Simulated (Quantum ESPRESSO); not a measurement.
# Bilayer T-TiS2: surface electronic structure, part 6 of 9

How far below the vacuum do the levels of bilayer T-TiS2 lie, and where along the normal do they sit?

Quantum ESPRESSO 7.5; DFT, PBE, plane waves, ultrasoft GBRV pseudopotentials, scalar-relativistic.

So far, work function, upper face (eV): step 7 (planar potential and vacuum level) 5.86.

## 8. Bands by layer

The bands are solved at chosen points on the fixed potential, and their plane-wave coefficients give each state's share by layer.

The input, bands.in:

```
&control
  calculation = 'bands'
  prefix = 'pes'
  outdir = './tmp'
  pseudo_dir = './pp'
  verbosity = 'high'
/
&system
  ibrav = 0
  nat = 6
  ntyp = 2
  ecutwfc = 40.0
  ecutrho = 200.0
  occupations = 'smearing'
  nbnd = 32
  smearing = 'fd'
  degauss = 0.00367
/
&electrons
  conv_thr = 6e-09
  mixing_beta = 0.3
  electron_maxstep = 120
  mixing_mode = 'local-TF'
  diago_full_acc = .true.
/
ATOMIC_SPECIES
S 32.0600 s_pbe_v1.4.uspp.F.UPF
Ti 47.8670 ti_pbe_v1.4.uspp.F.UPF
CELL_PARAMETERS angstrom
 3.425741900 0.000000000 0.000000000
 -1.712870950 2.966778130 0.000000000
 0.000000000 0.000000000 23.878948940
ATOMIC_POSITIONS crystal
S 0.666666670 0.333333330 0.675354620
Ti 0.333333330 0.666666670 0.616337610
S 0.000000000 0.000000000 0.557637420
S 0.666666670 0.333333330 0.442318590
Ti 0.333333330 0.666666670 0.383602180
S 0.000000000 0.000000000 0.324600580
K_POINTS crystal
48
 0.33333333 0.33333333 0.00000000 1
 0.31666667 0.31666667 0.00000000 1
 0.30000000 0.30000000 0.00000000 1
 0.28333333 0.28333333 0.00000000 1
 0.26666667 0.26666667 0.00000000 1
 0.25000000 0.25000000 0.00000000 1
 ! [... 40 more points ...]
 0.36666667 0.26666667 0.00000000 1
 0.35000000 0.30000000 0.00000000 1
```

On the command line:

```console
$ OMP_NUM_THREADS=1 mpirun -n 8 pw.x -nk 8 -in bands.in > bands.out
```

The program printed:

```text
[banner, memory and clock lines left out]
Program PWSCF v.7.5 starts

          URL

     Atomic positions and unit cell read from directory:
     ./tmp/pes.save/

     Message from routine setup:
     using ibrav=0 with symmetry is DISCOURAGED, use correct ibrav instead

     G-vector sticks info

     bravais-lattice index     =            0
     lattice parameter (alat)  =       6.4737  a.u.
     unit-cell volume          =    1637.7647 (a.u.)^3
     number of atoms/cell      =            6
     number of atomic types    =            2
     number of electrons       =        48.00
     number of Kohn-Sham states=           32
     kinetic-energy cutoff     =      40.0000  Ry
     charge density cutoff     =     200.0000  Ry
     Exchange-correlation=  SLA  PW   PBX  PBC
                           (   1   4   3   4   0   0   0)

     celldm(1)=   6.473714  celldm(2)=   0.000000  celldm(3)=   0.000000
     celldm(4)=   0.000000  celldm(5)=   0.000000  celldm(6)=   0.000000

     crystal axes: (cart. coord. in units of alat)
               a(1) = (   1.000000   0.000000   0.000000 )
               a(2) = (  -0.500000   0.866025   0.000000 )
               a(3) = (   0.000000   0.000000   6.970446 )

     reciprocal axes: (cart. coord. in units 2 pi/alat)
               b(1) = (  1.000000  0.577351 -0.000000 )
               b(2) = (  0.000000  1.154701  0.000000 )
               b(3) = (  0.000000 -0.000000  0.143463 )

     PseudoPot. # 1 for S  read from file:
     ./pp/s_pbe_v1.4.uspp.F.UPF
     Pseudo is Ultrasoft + core correction, Zval =  6.0
     Generated by new atomic code, or converted to UPF format
     Using radial grid of  907 points,  6 beta functions with:
                l(1) =   0
                l(2) =   0
                l(3) =   1
                l(4) =   1
                l(5) =   2
                l(6) =   2
     Q(r) pseudized with  8 coefficients,  rinner =    1.300   1.300   1.300
                                                       1.300   1.300

     PseudoPot. # 2 for Ti read from file:
     ./pp/ti_pbe_v1.4.uspp.F.UPF
     Pseudo is Ultrasoft + core correction, Zval = 12.0
     Generated by new atomic code, or converted to UPF format
     Using radial grid of  851 points,  6 beta functions with:
                l(1) =   0
                l(2) =   0
                l(3) =   1
                l(4) =   1
                l(5) =   2
                l(6) =   2
     Q(r) pseudized with  6 coefficients,  rinner =    1.000   1.000   1.000
                                                       1.000   1.000

     atomic species   valence    mass     pseudopotential
     S                 6.00    32.06000     S ( 1.00)
     Ti               12.00    47.86700     Ti( 1.00)

      6 Sym. Ops. (no inversion) found

                                    s                        frac. trans.

      isym =  1     identity

 cryst.   s( 1) = (     1          0          0      )
                  (     0          1          0      )
                  (     0          0          1      )

 cart.    s( 1) = (  1.0000000  0.0000000  0.0000000 )
                  (  0.0000000  1.0000000  0.0000000 )
                  (  0.0000000  0.0000000  1.0000000 )

      isym =  2     120 deg rotation - cryst. axis [0,0,1]

 cryst.   s( 2) = (     0          1          0      )
                  (    -1         -1          0      )
                  (     0          0          1      )

 cart.    s( 2) = ( -0.5000000 -0.8660258  0.0000000 )
                  (  0.8660250 -0.5000000  0.0000000 )
                  (  0.0000000  0.0000000  1.0000000 )

      isym =  3     120 deg rotation - cryst. axis [0,0,-1]

 cryst.   s( 3) = (    -1         -1          0      )
                  (     1          0          0      )
                  (     0          0          1      )

 cart.    s( 3) = ( -0.5000000  0.8660258  0.0000000 )
                  ( -0.8660250 -0.5000000  0.0000000 )
                  (  0.0000000  0.0000000  1.0000000 )

      isym =  4     inv. 180 deg rotation - cart. axis [1,0,0]

 cryst.   s( 4) = (    -1          0          0      )
                  (     1          1          0      )
                  (     0          0          1      )

 cart.    s( 4) = ( -1.0000000  0.0000000  0.0000000 )
                  (  0.0000000  1.0000000  0.0000000 )
                  (  0.0000000  0.0000000  1.0000000 )

      isym =  5     inv. 180 deg rotation - cryst. axis [0,1,0]

 cryst.   s( 5) = (     1          1          0      )
                  (     0         -1          0      )
                  (     0          0          1      )

 cart.    s( 5) = (  0.5000000  0.8660258  0.0000000 )
                  (  0.8660250 -0.5000000  0.0000000 )
                  (  0.0000000  0.0000000  1.0000000 )

      isym =  6     inv. 180 deg rotation - cryst. axis [1,1,0]

 cryst.   s( 6) = (     0         -1          0      )
                  (    -1          0          0      )
                  (     0          0          1      )

 cart.    s( 6) = (  0.5000000 -0.8660258  0.0000000 )
                  ( -0.8660250 -0.5000000  0.0000000 )
                  (  0.0000000  0.0000000  1.0000000 )

   Cartesian axes

     site n.     atom                  positions (alat units)
         1        S      tau(   1) = (   0.5000000   0.2886750   4.7075229  )
         2        Ti     tau(   2) = (  -0.0000000   0.5773500   4.2961480  )
         3        S      tau(   3) = (   0.0000000   0.0000000   3.8869815  )
         4        S      tau(   4) = (   0.5000000   0.2886750   3.0831578  )
         5        Ti     tau(   5) = (  -0.0000000   0.5773500   2.6738783  )
         6        S      tau(   6) = (   0.0000000   0.0000000   2.2626108  )

   Crystallographic axes

     site n.     atom                  positions (cryst. coord.)
         1        S      tau(   1) = (  0.6666667  0.3333333  0.6753546  )
         2        Ti     tau(   2) = (  0.3333333  0.6666667  0.6163376  )
         3        S      tau(   3) = (  0.0000000  0.0000000  0.5576374  )
         4        S      tau(   4) = (  0.6666667  0.3333333  0.4423186  )
         5        Ti     tau(   5) = (  0.3333333  0.6666667  0.3836022  )
         6        S      tau(   6) = (  0.0000000  0.0000000  0.3246006  )

     number of k points=    48  Fermi-Dirac smearing, width (Ry)=  0.0037
                       cart. coord. in units 2pi/alat
        k(    1) = (   0.3333333   0.5773505   0.0000000), wk =   0.0416667
        k(    2) = (   0.3166667   0.5484830   0.0000000), wk =   0.0416667
        k(    3) = (   0.3000000   0.5196155   0.0000000), wk =   0.0416667
        k(    4) = (   0.2833333   0.4907480   0.0000000), wk =   0.0416667
        k(    5) = (   0.2666667   0.4618804   0.0000000), wk =   0.0416667
        k(    6) = (   0.2500000   0.4330129   0.0000000), wk =   0.0416667
        k(    7) = (   0.2333333   0.4041454   0.0000000), wk =   0.0416667
        k(    8) = (   0.2166667   0.3752779   0.0000000), wk =   0.0416667
        k(    9) = (   0.2000000   0.3464103   0.0000000), wk =   0.0416667
        k(   10) = (   0.1833333   0.3175428   0.0000000), wk =   0.0416667
        k(   11) = (   0.1666667   0.2886753   0.0000000), wk =   0.0416667
        k(   12) = (   0.1500000   0.2598077   0.0000000), wk =   0.0416667
        k(   13) = (   0.1333333   0.2309402   0.0000000), wk =   0.0416667
        k(   14) = (   0.1166667   0.2020727   0.0000000), wk =   0.0416667
        k(   15) = (   0.1000000   0.1732052   0.0000000), wk =   0.0416667
        k(   16) = (   0.0833333   0.1443376   0.0000000), wk =   0.0416667
[...]
cryst. coord.
[...]
k(   41) = (   0.4666667   0.0666667   0.0000000), wk =   0.0416667
        k(   42) = (   0.4500000   0.1000000   0.0000000), wk =   0.0416667
        k(   43) = (   0.4333333   0.1333333   0.0000000), wk =   0.0416667
        k(   44) = (   0.4166667   0.1666667   0.0000000), wk =   0.0416667
        k(   45) = (   0.4000000   0.2000000   0.0000000), wk =   0.0416667
        k(   46) = (   0.3833333   0.2333333   0.0000000), wk =   0.0416667
        k(   47) = (   0.3666667   0.2666667   0.0000000), wk =   0.0416667
        k(   48) = (   0.3500000   0.3000000   0.0000000), wk =   0.0416667

     Dense  grid:    78473 G-vectors     FFT dimensions: (  30,  30, 216)

     Smooth grid:    55855 G-vectors     FFT dimensions: (  27,  27, 192)

     Dynamical RAM for                 wfc:       3.42 MB

     Dynamical RAM for     wfc (w. buffer):       3.42 MB

     Dynamical RAM for           str. fact:       2.39 MB

     Dynamical RAM for           local pot:       0.00 MB

     Dynamical RAM for          nlocal pot:      11.53 MB

     Dynamical RAM for                qrad:       2.27 MB

     Dynamical RAM for          rho,v,vnew:       8.04 MB

     Dynamical RAM for           G-vectors:       4.92 MB

     Dynamical RAM for          h,s,v(r/c):       0.19 MB

     Dynamical RAM for          <psi|beta>:       0.05 MB

     Dynamical RAM for                 psi:       6.83 MB

     Dynamical RAM for                hpsi:       6.83 MB

     Dynamical RAM for                spsi:       6.83 MB

     Dynamical RAM for      wfcinit/wfcrot:       6.86 MB

     Dynamical RAM for           addusdens:      29.49 MB

     Check: negative core charge=   -0.000002

     The potential is recalculated from file :
     ./tmp/pes.save/charge-density

     negative rho (up, down):  5.860E-03 0.000E+00
     Starting wfcs are   36 randomized atomic wfcs

     Band Structure Calculation
     Davidson diagonalization with overlap

     Computing kpt #:     1  of     6 on this pool

     Computing kpt #:     2  of     6 on this pool

     Computing kpt #:     3  of     6 on this pool

     Computing kpt #:     4  of     6 on this pool

     Computing kpt #:     5  of     6 on this pool

     Computing kpt #:     6  of     6 on this pool

     ethr =  1.25E-11,  avg # of iterations = 56.1

     End of band structure calculation

          k = 0.3333 0.5774 0.0000 (  6966 PWs)   bands (ev):

   -57.0559 -57.0555 -33.3354 -33.3351 -33.3350 -33.3347 -33.2710 -33.2707
   -11.3152 -11.3143 -11.1989 -11.1976  -3.7323  -3.7316  -3.5930  -3.4666
    -3.4654  -3.2955  -2.1869  -1.8899  -1.8897  -1.8075  -1.6323  -1.6323
     1.6942   1.7084   2.1361   2.1364   2.3016   2.3019   3.6905   3.6906

          k = 0.3167 0.5485 0.0000 (  6966 PWs)   bands (ev):

   -57.0559 -57.0556 -33.3411 -33.3408 -33.3287 -33.3283 -33.2711 -33.2708
   -11.3398 -11.2999 -11.2039 -11.2026  -3.7771  -3.7709  -3.6444  -3.4878
    -3.3445  -3.2052  -2.1939  -1.9283  -1.9274  -1.7349  -1.6281  -1.6126
     1.6925   1.6973   2.1066   2.1693   2.2932   2.3013   3.5957   3.8070

          k = 0.3000 0.5196 0.0000 (  6972 PWs)   bands (ev):

   -57.0561 -57.0557 -33.3457 -33.3454 -33.3220 -33.3216 -33.2715 -33.2711
   -11.3784 -11.2958 -11.2191 -11.2178  -3.8453  -3.8437  -3.6781  -3.4983
    -3.1662  -3.0331  -2.2053  -1.9900  -1.9885  -1.6427  -1.6127  -1.5440
     1.6759   1.6883   2.0762   2.1994   2.2743   2.2960   3.5195   3.8207

          k = 0.2833 0.4907 0.0000 (  6994 PWs)   bands (ev):

   -57.0564 -57.0560 -33.3488 -33.3484 -33.3152 -33.3149 -33.2720 -33.2717
   -11.4331 -11.3119 -11.2432 -11.2368  -3.8924  -3.8842  -3.6959  -3.4943
    -2.9818  -2.8420  -2.2059  -2.0768  -2.0307  -1.6725  -1.4809  -1.4412
     1.6548   1.6768   2.0496   2.2149   2.2512   2.2899   3.4621   3.7259

          k = 0.2667 0.4619 0.0000 (  6972 PWs)   bands (ev):

[...]
k = 0.2500 0.4330 0.0000 (  6969 PWs)   bands (ev):

[...]
k = 0.2333 0.4041 0.0000 (  6969 PWs)   bands (ev):

[...]
k = 0.2167 0.3753 0.0000 (  6987 PWs)   bands (ev):

[...]
k = 0.2000 0.3464 0.0000 (  6993 PWs)   bands (ev):

[...]
k = 0.1833 0.3175 0.0000 (  7011 PWs)   bands (ev):

[...]
k = 0.1667 0.2887 0.0000 (  7021 PWs)   bands (ev):

[...]
k = 0.1500 0.2598 0.0000 (  7037 PWs)   bands (ev):

[...]
k = 0.1333 0.2309 0.0000 (  7029 PWs)   bands (ev):

[...]
k = 0.1167 0.2021 0.0000 (  7035 PWs)   bands (ev):

[...]
k = 0.1000 0.1732 0.0000 (  7047 PWs)   bands (ev):

[...]
k = 0.0833 0.1443 0.0000 (  7049 PWs)   bands (ev):

[...]
k = 0.4667 0.3464 0.0000 (  6946 PWs)   bands (ev):

[...]
k = 0.4500 0.3753 0.0000 (  6966 PWs)   bands (ev):

[...]
k = 0.4333 0.4041 0.0000 (  6960 PWs)   bands (ev):

[...]
k = 0.4167 0.4330 0.0000 (  6978 PWs)   bands (ev):

[...]
k = 0.4000 0.4619 0.0000 (  6988 PWs)   bands (ev):

[...]
k = 0.3833 0.4907 0.0000 (  6992 PWs)   bands (ev):

[...]
k = 0.3667 0.5196 0.0000 (  6984 PWs)   bands (ev):

   -57.0561 -57.0557 -33.3476 -33.3472 -33.3207 -33.3203 -33.2714 -33.2710
   -11.3663 -11.2997 -11.2136 -11.2113  -3.9377  -3.9240  -3.6451  -3.4513
    -3.1291  -2.9980  -2.2116  -2.0367  -1.8826  -1.7236  -1.6229  -1.5079
     1.6316   1.6708   2.1353   2.1727   2.2728   2.3073   3.5663   3.8253

          k = 0.3500 0.5485 0.0000 (  6970 PWs)   bands (ev):

   -57.0559 -57.0556 -33.3416 -33.3412 -33.3283 -33.3279 -33.2711 -33.2708
   -11.3374 -11.3014 -11.2031 -11.2018  -3.8003  -3.7844  -3.6380  -3.4670
    -3.3443  -3.1984  -2.1947  -1.9595  -1.8763  -1.7604  -1.6404  -1.5941
     1.6901   1.6907   2.1209   2.1600   2.2927   2.3033   3.6063   3.7986

     XML data file, pseudopotentials, collected wavefunctions

                                        0.00s GPU  (     351 calls)
```

It took 29 s on 8 MPI ranks of Arm Neoverse V2, shared host; 3.9 min of CPU time.

A(k,E), total over k along the path and E. Zero: Fermi level.

Ten even steps from '_' (0.0 eV⁻¹) to '@' (6.9 eV⁻¹), each cell a mean:
```
..::--========--::..__________..--::::..____________..::::..
__________......______________________....__________________
**********++++==--::::..____::::--==++****++++++++****##****
******++++++++++++++--==--====++**++==----==========--==++**
::::--======++++++##%%**==**%%++--....____________::====--::
________________......++@@**::::----======------==--..______
__________________..::%%@@%%--....______......::..__________
____________..::::==%%++--==%%**==--::______________________
________..==----****--______::++++****++==--::::..__________
____..====..::==----::::::::::--::..::++++++++++**==::..____
******::::====----______..______--..__....--------**********
%%######%%##++========++**++======##********######**######%%
..::--**++--====--==++++==++++==::::==::::--------==++++::..
::==--....++++====--..______..::======++--::..........::==::
@@**==++**++==--::::::::::::::::::--====------------====**@@
==++++++--::::::::....________..::::::--==::..........==++==
__________________....::::::::..________..--==----====::____
____________________________________________......__________
____________________________________________________________
____________________________________________________________
____________________________________________________________
____________________________________________________________
```
Columns: k along the path (Å⁻¹) from 0 to 2.89; rows upwards: E (eV) from -7.7 to 2.97.

A(k,E), top over k along the path and E. Zero: Fermi level.

Values in eV⁻¹, 12 rows by 16 columns, each cell a mean:
```
0.35 0.51 0.62 0.57 0.37 0.14 0.06 0.08 0.33 0.43 0.23 0.14 0.13 0.15 0.30 0.33
1.62 1.59 1.45 1.24 0.94 0.58 0.35 0.45 0.90 1.33 1.44 1.52 1.56 1.58 1.58 1.62
0.73 0.76 0.83 0.93 1.15 1.44 1.60 1.54 1.12 0.67 0.40 0.26 0.24 0.56 0.75 0.73
0.05 0.06 0.07 0.11 0.27 0.66 1.36 1.06 0.42 0.29 0.44 0.56 0.58 0.26 0.07 0.05
0.05 0.07 0.34 0.58 0.88 1.01 0.31 0.60 1.05 1.03 0.77 0.56 0.45 0.16 0.07 0.05
0.80 0.79 0.58 0.76 0.71 0.29 0.38 0.33 0.48 0.29 0.53 0.77 0.87 1.10 0.87 0.79
1.09 1.31 1.36 0.94 0.78 1.06 1.22 1.18 0.85 1.05 0.90 1.07 1.13 1.18 1.33 1.10
1.00 0.72 0.94 1.14 0.94 0.54 0.29 0.38 0.81 1.01 1.01 0.54 0.44 0.44 0.61 1.01
0.70 0.76 0.46 0.27 0.29 0.34 0.37 0.36 0.31 0.29 0.48 0.58 0.37 0.45 0.71 0.69
0.04 0.04 0.03 0.03 0.03 0.06 0.11 0.08 0.04 0.03 0.04 0.19 0.44 0.36 0.09 0.04
0.02 0.01 0.01 0.01 0.01 0.01 0.01 0.01 0.01 0.01 0.01 0.02 0.02 0.02 0.02 0.02
0.01 0.01 0.01 0.01 0.01 0.01 0.01 0.01 0.01 0.01 0.01 0.01 0.01 0.01 0.01 0.01
```
Columns: k along the path (Å⁻¹) from 0 to 2.89; rows upwards: E (eV) from -7.7 to 2.97.

A(k,E), middle over k along the path and E. Zero: Fermi level.

Values in eV⁻¹, 12 rows by 16 columns, each cell a mean:
```
0.09 0.16 0.22 0.21 0.14 0.06 0.03 0.04 0.12 0.13 0.06 0.02 0.02 0.03 0.09 0.09
0.24 0.19 0.21 0.25 0.25 0.24 0.22 0.23 0.26 0.26 0.19 0.09 0.04 0.06 0.15 0.23
0.05 0.11 0.15 0.17 0.23 0.27 0.21 0.26 0.22 0.16 0.12 0.07 0.05 0.15 0.14 0.05
0.01 0.02 0.02 0.05 0.16 0.30 0.56 0.44 0.22 0.12 0.13 0.19 0.20 0.08 0.02 0.01
0.03 0.04 0.25 0.43 0.46 0.49 0.20 0.33 0.50 0.55 0.41 0.29 0.22 0.09 0.04 0.03
0.51 0.54 0.34 0.27 0.27 0.14 0.21 0.17 0.20 0.12 0.28 0.38 0.42 0.57 0.55 0.49
0.67 0.65 0.61 0.38 0.23 0.24 0.23 0.24 0.21 0.35 0.38 0.57 0.67 0.68 0.70 0.69
0.31 0.27 0.32 0.40 0.29 0.17 0.10 0.13 0.24 0.34 0.39 0.22 0.18 0.18 0.26 0.32
0.49 0.46 0.39 0.33 0.35 0.31 0.28 0.30 0.33 0.35 0.37 0.35 0.21 0.25 0.39 0.47
0.02 0.02 0.02 0.02 0.02 0.06 0.11 0.08 0.03 0.02 0.02 0.11 0.24 0.20 0.05 0.02
0.01 0.01 0.01 0.01 0.01 0.01 0.01 0.01 0.01 0.01 0.01 0.01 0.01 0.01 0.01 0.01
0.00 0.00 0.00 0.00 0.00 0.00 0.00 0.00 0.00 0.00 0.00 0.00 0.00 0.00 0.00 0.00
```
Columns: k along the path (Å⁻¹) from 0 to 2.89; rows upwards: E (eV) from -7.7 to 2.97.

Peaks of A(k,E) at the labelled points: for each region the eleven nearest the zero at most, each over 6 % of that point's highest, and the highest may be left out; weight and spread sum the levels within three half widths or 0.3 eV, so near peaks share levels. Peaks of the spectral function, the first 40 of 73 rows:

| point | weight on | E (eV) | A (1/eV) | weight near the peak | rms spread of levels (eV) |
| --- | --- | --- | --- | --- | --- |
| K | total | -4.32 | 8.577 | 5 | 0.119 |
| K | total | -4.08 | 9.315 | 6 | 0.157 |
| K | total | -2.78 | 4.381 | 3 | 0.14 |
| K | total | -2.48 | 9.725 | 5 | 0.117 |
| K | total | -2.26 | 8.175 | 5 | 0.117 |
| K | total | 1.1 | 6.861 | 2 | 0.007 |
| K | total | 1.54 | 8.516 | 4 | 0.083 |
| K | total | 1.68 | 8.406 | 4 | 0.083 |
| K | top | -4.08 | 3.252 | 1.597 | 0.137 |
| K | top | -2.78 | 1.378 | 0.919 | 0.142 |
| K | top | -2.48 | 2.746 | 1.442 | 0.12 |
| K | top | -2.24 | 2.472 | 1.442 | 0.12 |
| K | top | 1.1 | 2.521 | 0.733 | 0.007 |
| K | top | 1.54 | 3.238 | 1.534 | 0.083 |
| K | top | 1.68 | 3.238 | 1.534 | 0.083 |
| K | middle | -4.32 | 1.54 | 0.653 | 0.091 |
| K | middle | -2.78 | 0.676 | 0.636 | 0.121 |
| K | middle | -2.48 | 2.081 | 1 | 0.118 |
| K | middle | -2.26 | 1.487 | 1 | 0.118 |
| K | middle | 1.54 | 0.584 | 0.252 | 0.081 |
| Γ | total | -5.02 | 3.269 | 1 | 0 |
| Γ | total | -4.16 | 3.315 | 1 | 0 |
| Γ | total | -2.82 | 12.56 | 4 | 0.015 |
| Γ | total | -1.84 | 3.406 | 1 | 0 |
| Γ | total | -0.62 | 3.739 | 1 | 0 |
| Γ | total | -0.02 | 10.55 | 4 | 0.054 |
| Γ | total | 0.46 | 13.33 | 4 | 0.006 |
| Γ | total | 1.06 | 3.884 | 1 | 0 |
| Γ | total | 1.42 | 3.645 | 1 | 0 |
| Γ | top | -5.02 | 0.854 | 0.259 | 0 |
| Γ | top | -4.16 | 1.215 | 0.37 | 0 |
| Γ | top | -2.82 | 3.906 | 1.244 | 0.015 |
| Γ | top | -1.84 | 1.057 | 0.311 | 0 |
| Γ | top | -0.62 | 1.047 | 0.279 | 0 |
| Γ | top | -0.02 | 2.796 | 1.036 | 0.054 |
| Γ | top | 0.46 | 4.766 | 1.449 | 0.006 |
| Γ | top | 1.06 | 1.249 | 0.325 | 0 |
| Γ | top | 1.42 | 0.934 | 0.246 | 0 |
| Γ | middle | -5.02 | 0.958 | 0.298 | 0 |
| Γ | middle | -4.16 | 0.486 | 0.147 | 0 |

(Part 6 of 9 ends here.)

[Logs are printed without paths, hosts, clocks, repeated set-up lines and the standing remarks that a program may print on its own settings, such as how far it seeks lower states.]

[Hosts, paths, dates, database ids (printed as entryN), source tags and the programs' standing remarks are cut or masked in the printed files.]

[Maps of the electrostatic potential energy from the unnamed code leave out the sawtooth potential of an applied field or a dipole correction, so their vacuum need not be flat; work functions include it.]
